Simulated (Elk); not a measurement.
# CeAg2Ge2: moments or none

Aim: find out whether CeAg2Ge2 carries moments when they start parallel, and what they gain.

Calculated with Elk 11.2.3 (patched build); PBE; all-electron APW+lo, Dirac cores, scalar-relativistic bands.

### Step 1. Starting point

The structure is tetragonal, space group I4/mmm (No. 139). The conventional cell has a = 4.300 Å, b = 4.300 Å, c = 10.980 Å, α = 90.00°, β = 90.00°, γ = 90.00°. Nearest to Ce lie 8 Ge at 3.31 Å and 8 Ag at 3.49 Å. Nearest to Ag lie 4 Ge at 2.58 Å and 4 Ag at 3.04 Å and 4 Ce at 3.49 Å. Ge has 4 Ag at 2.58 Å and 1 Ge at 2.64 Å and 4 Ce at 3.31 Å nearest. Farther neighbours are not listed.

### Step 2. Order 1, typed as ferro +

Parallel moments need no larger cell; this start tests for a ferromagnetic state only.

Moments are seeded by fields in the spheres (the last three columns under atoms), set against the wanted direction and reduced each loop.

Input file elk.in:

```
tasks
  0

xctype
  20

reducebf
  0.6

epsengy
  1e-05

maxscl
  100

rgkmax
  7.0

nempty
  8

swidth
  0.003

lmaxi
  3

spinpol
  .true.

sppath
  './'

avec
  -4.06291116795 4.06291116795 10.37459642420
  4.06291116795 -4.06291116795 10.37459642420
  4.06291116795 4.06291116795 -10.37459642420

atoms
  3
  'Ce.in'
  1
  0.0000000000 0.0000000000 0.0000000000   0.000000 0.000000 -0.150000
  'Ag.in'
  2
  0.7500000000 0.2500000000 0.5000000000   0.000000 0.000000 0.000000
  0.2500000000 0.7500000000 0.5000000000   0.000000 0.000000 0.000000
  'Ge.in'
  2
  0.3800000000 0.3800000000 0.0000000000   0.000000 0.000000 0.000000
  0.6200000000 0.6200000000 0.0000000000   0.000000 0.000000 0.000000

ngridk
  8 8 8
```

On the command line:

```bash
$ OMP_NUM_THREADS=4 elk
```

Numbers of over 12 decimals in the logs are rounded to 6 here.

The program printed:

```text
Warning(init1): few empty states an atom for a second variation :    8.000000000
 they are its basis, with spin, DFT+U, afieldc (12 by default), in Hartree-Fock and RDMFT; 30 and more for pressures
Warning(gndstate): core states of species 1 leak from the muffin-tin :   0.1314591453E-03
Warning(gndstate): core states of species 3 leak from the muffin-tin :   0.5379930996E-03

--- INFO.OUT ---
┌─────────────────────────┐
│ Elk code version 11.2.3 │
└─────────────────────────┘

All units are atomic (Hartree, Bohr, etc.)

┌─────────────────────────────────────────────────┐
│ Ground-state run starting from atomic densities │
└─────────────────────────────────────────────────┘

Lattice vectors :
  -4.062911168       4.062911168       10.37459642
   4.062911168      -4.062911168       10.37459642
   4.062911168       4.062911168      -10.37459642

Reciprocal lattice vectors :
  0.1113762450E-16  0.7732368550      0.3028158904
  0.7732368550      0.1113762450E-16  0.3028158904
  0.7732368550      0.7732368550      0.9544247392E-17

Unit cell volume      :    685.0241094
Brillouin zone volume :   0.3621043552

Muffin-tin inner radius fraction :   0.1000000000E-01

Nuclei treated as point charges

Species : 1 (Ce)
 parameters loaded from : Ce.in
 name : cerium
 nuclear charge    :   -58.00000000
 electronic charge :    58.00000000
 atomic mass :    255415.8431
 muffin-tin radius :    2.800000000
 number of radial points in muffin-tin :   1393
 inner part over the whole radius :   0.9900370278E-02
 number on inner part of muffin-tin    :    996
 approximate nuclear radius :   0.9281611070E-04
 number of mesh points to nuclear radius :    506
 atomic positions (lattice), magnetic fields (Cartesian) :
  1 :   0.00000000  0.00000000  0.00000000    0.00000000  0.00000000 -0.15000000

Species : 2 (Ag)
 parameters loaded from : Ag.in
 name : silver
 nuclear charge    :   -47.00000000
 electronic charge :    47.00000000
 atomic mass :    196631.6998
 muffin-tin radius :    2.509936484
 number of radial points in muffin-tin :   1193
 inner part over the whole radius :   0.9970479317E-02
 number on inner part of muffin-tin    :    849
 approximate nuclear radius :   0.8648227117E-04
 number of mesh points to nuclear radius :    426
 atomic positions (lattice), magnetic fields (Cartesian) :
  1 :  -0.25000000  0.25000000  0.50000000    0.00000000  0.00000000  0.00000000
  2 :   0.25000000 -0.25000000  0.50000000    0.00000000  0.00000000  0.00000000

Species : 3 (Ge)
 parameters loaded from : Ge.in
 name : germanium
 nuclear charge    :   -32.00000000
 electronic charge :    32.00000000
 atomic mass :    132414.6196
 muffin-tin radius :    2.316864447
 number of radial points in muffin-tin :    993
 inner part over the whole radius :   0.9852492390E-02
 number on inner part of muffin-tin    :    701
 approximate nuclear radius :   0.7637961215E-04
 number of mesh points to nuclear radius :    341
 atomic positions (lattice), magnetic fields (Cartesian) :
  1 :   0.38000000  0.38000000  0.00000000    0.00000000  0.00000000  0.00000000
  2 :  -0.38000000 -0.38000000  0.00000000    0.00000000  0.00000000  0.00000000

Total number of atoms per unit cell :    5
Total muffin-tin volume :    328.6077144
 ratio of muffin-tin to unit cell volume :   0.4797024074

Spin treatment :
 spin-polarised
 global magnetic field (Cartesian) :    0.000000000       0.000000000       0.000000000
 collinear magnetisation in z-direction

Number of Bravais lattice symmetries :   16
Number of crystal symmetries         :   16
Crystal has inversion symmetry
Real symmetric eigensolver will be used

k-point grid :      8     8     8
k-point offset :    0.000000000       0.000000000       0.000000000
k-point set is reduced with full crystal symmetry group
Total number of k-points :       59

Muffin-tin radius times maximum |G+k| :    7.000000000
 using average radius
Maximum |G+k| for APW functions       :    2.810431904
Maximum (1/2)|G+k|²                   :    3.949263745
Maximum |G| for potential and density :    12.00000000
Constant for pseudocharge density :    8
 order of it for each species :   15  15  15
 order of it for pair densities of each species (exact exchange by exxq0 0: 15) :   12  10   8
Radial integration step length :    1

G-vector grid sizes :     48    48    48
Number of G-vectors :    20027

Maximum angular momentum used for
 APW functions            :    8
 outer part of muffin-tin :    6
 inner part of muffin-tin :    3

Total nuclear charge    :   -216.0000000
Total core charge       :    138.0000000
Total valence charge    :    78.00000000
Total excess charge     :    0.000000000
Total electronic charge :    216.0000000

Effective Wigner radius, rₛ :   0.9114254795

Number of empty states         :     40
Total number of valence states :    160
Total number of core states    :    138

Third-order local-orbitals added for an l without core states : T
Total number of local-orbitals :    103

Exchange-correlation functional :     20     0     0
 Perdew-Burke-Ernzerhof, Phys. Rev. Lett. 77, 3865 (1996)
 gradient requirement :    1
 generalised gradient approximation (GGA)

Smearing type :    3
 Fermi-Dirac
Smearing width :   0.3000000000E-02
Effective electronic temperature (K) :    947.3250744

Mixing type :    3
 Broyden mixing, J. Phys. A: Math. Gen. 17, L317 (1984)

Kohn-Sham potential initialised from atomic data

┌──────────────────────────────┐
│ Self-consistent loop started │
└──────────────────────────────┘

┌─────────────────┐
│ Loop number : 1 │
└─────────────────┘

Energies :
 Fermi                       :     0.211813
 sum of occupied eigenvalues :     -14254.652711276
 electron kinetic            :      24893.880088600
 core electron kinetic       :      24145.229799435
 Coulomb                     :     -47925.752712859
 Coulomb potential           :     -38337.626658565
 nuclear-nuclear             :     -2640.2024565954
 electron-nuclear            :     -52298.209383241
 Hartree                     :      7012.6591269775
 Madelung                    :     -28756.939383577
 xc potential                :     -810.90065227356
 xc effective B-field        :    -0.51126377024948E-03
 external B-field            :      0.000000
 exchange                    :     -655.31747711050
 correlation                 :     -11.402873049170
 electron entropic           :    -0.17145882704284E-02
 total energy                :     -23698.594689007
 (external B-field energy excluded from total)

Density of states at Fermi energy :    58.89625335
 (states/Hartree/unit cell)

Estimated indirect band gap :   0.5351710159E-03
 from k-point 50 to k-point 14
Estimated direct band gap   :   0.3591045592E-02
[...]
total in muffin-tins        :   0.1284870566
 total moment                :   0.2057286991

┌─────────────────┐
│ Loop number : 2 │
└─────────────────┘

Energies :
 Fermi                       :     0.212596
 sum of occupied eigenvalues :     -14255.159260814
 electron kinetic            :      24894.572418473
 core electron kinetic       :      24146.554426714
 Coulomb                     :     -47926.530333783
 Coulomb potential           :     -38337.135955455
 nuclear-nuclear             :     -2640.2024565954
 electron-nuclear            :     -52300.278884623
 Hartree                     :      7013.9510074355
 Madelung                    :     -28757.962356055
 xc potential                :     -812.59126624339
 xc effective B-field        :    -0.53142969187967E-03
 external B-field            :      0.000000
 exchange                    :     -655.36105390583
 correlation                 :     -11.403322402579
 electron entropic           :    -0.17164547159884E-02
 total energy                :     -23698.724008073
 (external B-field energy excluded from total)

Density of states at Fermi energy :    58.94355373
 (states/Hartree/unit cell)

Estimated indirect band gap :   0.4373169557E-03
 from k-point 2 to k-point 50
Estimated direct band gap   :   0.3761167515E-02
 at k-point 57

Charges :
 core                        :    138.0000000
 valence                     :    78.00000000
 interstitial                :    8.932158921
 muffin-tins (core leakage)
  species : 1 (Ce)
   atom 1                    :    54.50797323     (  0.1787686938E-03)
  species : 2 (Ag)
   atom 1                    :    45.59607819     ( -0.3272614109E-06)
   atom 2                    :    45.59607819     ( -0.3272614109E-06)
  species : 3 (Ge)
   atom 1                    :    30.68385573     (  0.5530155090E-03)
   atom 2                    :    30.68385573     (  0.5530155090E-03)
 total in muffin-tins        :    207.0678411
 total calculated charge     :    215.9981827
 total charge                :    216.0000000
 error                       :   0.1817330297E-02

Moments :
 interstitial                :   0.7907068589E-01
 muffin-tins
  species : 1 (Ce)
   atom 1                    :   0.1594835899
  species : 2 (Ag)
   atom 1                    :  -0.5198624316E-02
   atom 2                    :  -0.5198624316E-02
  species : 3 (Ge)
   atom 1                    :  -0.8226702867E-02
   atom 2                    :  -0.8226702867E-02
 total in muffin-tins        :   0.1326329356
 total moment                :   0.2117036215

RMS change in Kohn-Sham potential (target) :    2.293670935     (  0.1000000000E-05)
Absolute change in total energy (target)   :   0.1293190659     (  0.1000000000E-04)

[... loops 3 to 27 left out ...]

┌──────────────────┐
│ Loop number : 28 │
└──────────────────┘

Energies :
 Fermi                       :     0.298751
 sum of occupied eigenvalues :     -14248.634914066
 electron kinetic            :      24924.855940664
 core electron kinetic       :      24147.989868684
 Coulomb                     :     -47954.176388992
 Coulomb potential           :     -38301.147880180
 nuclear-nuclear             :     -2640.2024565954
 electron-nuclear            :     -52392.385247260
 Hartree                     :      7078.4113148634
 Madelung                    :     -28803.602448903
 xc potential                :     -872.33427641424
 xc effective B-field        :    -0.86980758480139E-02
 external B-field            :      0.000000
 exchange                    :     -657.46136405684
 correlation                 :     -11.418975560825
 electron entropic           :    -0.63193778696850E-02
 total energy                :     -23698.207107324
 (external B-field energy excluded from total)

Density of states at Fermi energy :    202.6511129
 (states/Hartree/unit cell)

Estimated indirect band gap :   0.5560445248E-03
 from k-point 56 to k-point 53
Estimated direct band gap   :   0.1427553340E-02
 at k-point 56

Charges :
 core                        :    138.0000000
 valence                     :    78.00000000
 interstitial                :    7.903841581
 muffin-tins (core leakage)
  species : 1 (Ce)
   atom 1                    :    55.58077446     (  0.1314591244E-03)
  species : 2 (Ag)
   atom 1                    :    45.88152162     ( -0.3274103690E-06)
   atom 2                    :    45.88152162     ( -0.3274103690E-06)
  species : 3 (Ge)
   atom 1                    :    30.37617036     (  0.5379931009E-03)
   atom 2                    :    30.37617036     (  0.5379931009E-03)
 total in muffin-tins        :    208.0961584
 total calculated charge     :    215.9982782
 total charge                :    216.0000000
 error                       :   0.1721751678E-02

Moments :
 interstitial                :   0.5141644755E-01
 muffin-tins
  species : 1 (Ce)
   atom 1                    :   0.8146107621
  species : 2 (Ag)
   atom 1                    :  -0.3945687553E-02
   atom 2                    :  -0.3945687553E-02
  species : 3 (Ge)
   atom 1                    :  -0.5736689595E-02
   atom 2                    :  -0.5736689595E-02
 total in muffin-tins        :   0.7952460078
 total moment                :   0.8466624554

RMS change in Kohn-Sham potential (target) :   0.7952989518E-07 (  0.1000000000E-05)
Absolute change in total energy (target)   :   0.3920966265E-05 (  0.1000000000E-04)

Convergence targets achieved

┌──────────────────┐
│ Loop number : 29 │
└──────────────────┘

Energies :
 Fermi                       :     0.298751
 sum of occupied eigenvalues :     -14248.634906396
 electron kinetic            :      24924.855944314
 core electron kinetic       :      24147.989875618
 Coulomb                     :     -47954.176383587
 Coulomb potential           :     -38301.147885613
 nuclear-nuclear             :     -2640.2024565954
 electron-nuclear            :     -52392.385230726
 Hartree                     :      7078.4113037345
 Madelung                    :     -28803.602440780
 xc potential                :     -872.33426694870
 xc effective B-field        :    -0.86981353656955E-02
 external B-field            :      0.000000
 exchange                    :     -657.46136375312
 correlation                 :     -11.418975552929
 electron entropic           :    -0.63193773074912E-02
 total energy                :     -23698.207097956
 (external B-field energy excluded from total)

Density of states at Fermi energy :    202.6512012
 (states/Hartree/unit cell)

Estimated indirect band gap :   0.5560520790E-03
 from k-point 56 to k-point 53
Estimated direct band gap   :   0.1427560083E-02
 at k-point 56

Charges :
 core                        :    138.0000000
 valence                     :    78.00000000
 interstitial                :    7.903841677
 muffin-tins (core leakage)
  species : 1 (Ce)
   atom 1                    :    55.58077409     (  0.1314591453E-03)
  species : 2 (Ag)
   atom 1                    :    45.88152168     ( -0.3274100848E-06)
   atom 2                    :    45.88152168     ( -0.3274100848E-06)
  species : 3 (Ge)
   atom 1                    :    30.37617044     (  0.5379930996E-03)
   atom 2                    :    30.37617044     (  0.5379930996E-03)
 total in muffin-tins        :    208.0961583
 total calculated charge     :    215.9982782
 total charge                :    216.0000000
 error                       :   0.1721751751E-02

Moments :
 interstitial                :   0.5141722485E-01
 muffin-tins
  species : 1 (Ce)
   atom 1                    :   0.8146139531
  species : 2 (Ag)
   atom 1                    :  -0.3945798044E-02
   atom 2                    :  -0.3945798044E-02
  species : 3 (Ge)
   atom 1                    :  -0.5736930433E-02
   atom 2                    :  -0.5736930433E-02
 total in muffin-tins        :   0.7952484961
 total moment                :   0.8466657209

┌──────────────────────────────┐
│ Self-consistent loop stopped │
└──────────────────────────────┘

Warning : core states of species 1 leak from the muffin-tin :   0.1314591453E-03

Warning : core states of species 3 leak from the muffin-tin :   0.5379930996E-03

Wrote STATE.OUT
```

It took 12 min on 4 threads of Arm Neoverse V1, shared host; peak memory 0.7 GiB.

Spin moment in the muffin-tin sphere by atom:

| atom | spin moment in the muffin-tin sphere (μB) |
| --- | --- |
| Ce1 | 0.815 |
| Ag2 | -0.004 |
| Ag3 | -0.004 |
| Ge4 | -0.006 |
| Ge5 | -0.006 |

This step gave:

| Item | Value |
| --- | --- |
| density of states at the Fermi level | 7.447 states/eV/cell |
| moment between the spheres | 0.05142 μB |
| magnetization | 0.8467 μB |
| final state | ferromagnetic |

After 29 cycles the largest moment stands at 0.815 μB.

(Part 1 of 2 ends here.)

[Logs and program files are shortened in this print: banners, set-up blocks, solver, clock and traceback lines can be left out without a mark of their own.]

[Logs are printed without paths, hosts, clocks, repeated set-up lines and the standing remarks that a program may print on its own settings, such as how far it seeks lower states.]

[Hosts, paths, dates, database ids (printed as entryN), source tags and the programs' standing remarks are cut or masked in the printed files.]

[Where a cell is said to come from a database of computed structures, the database is the Materials Project.]
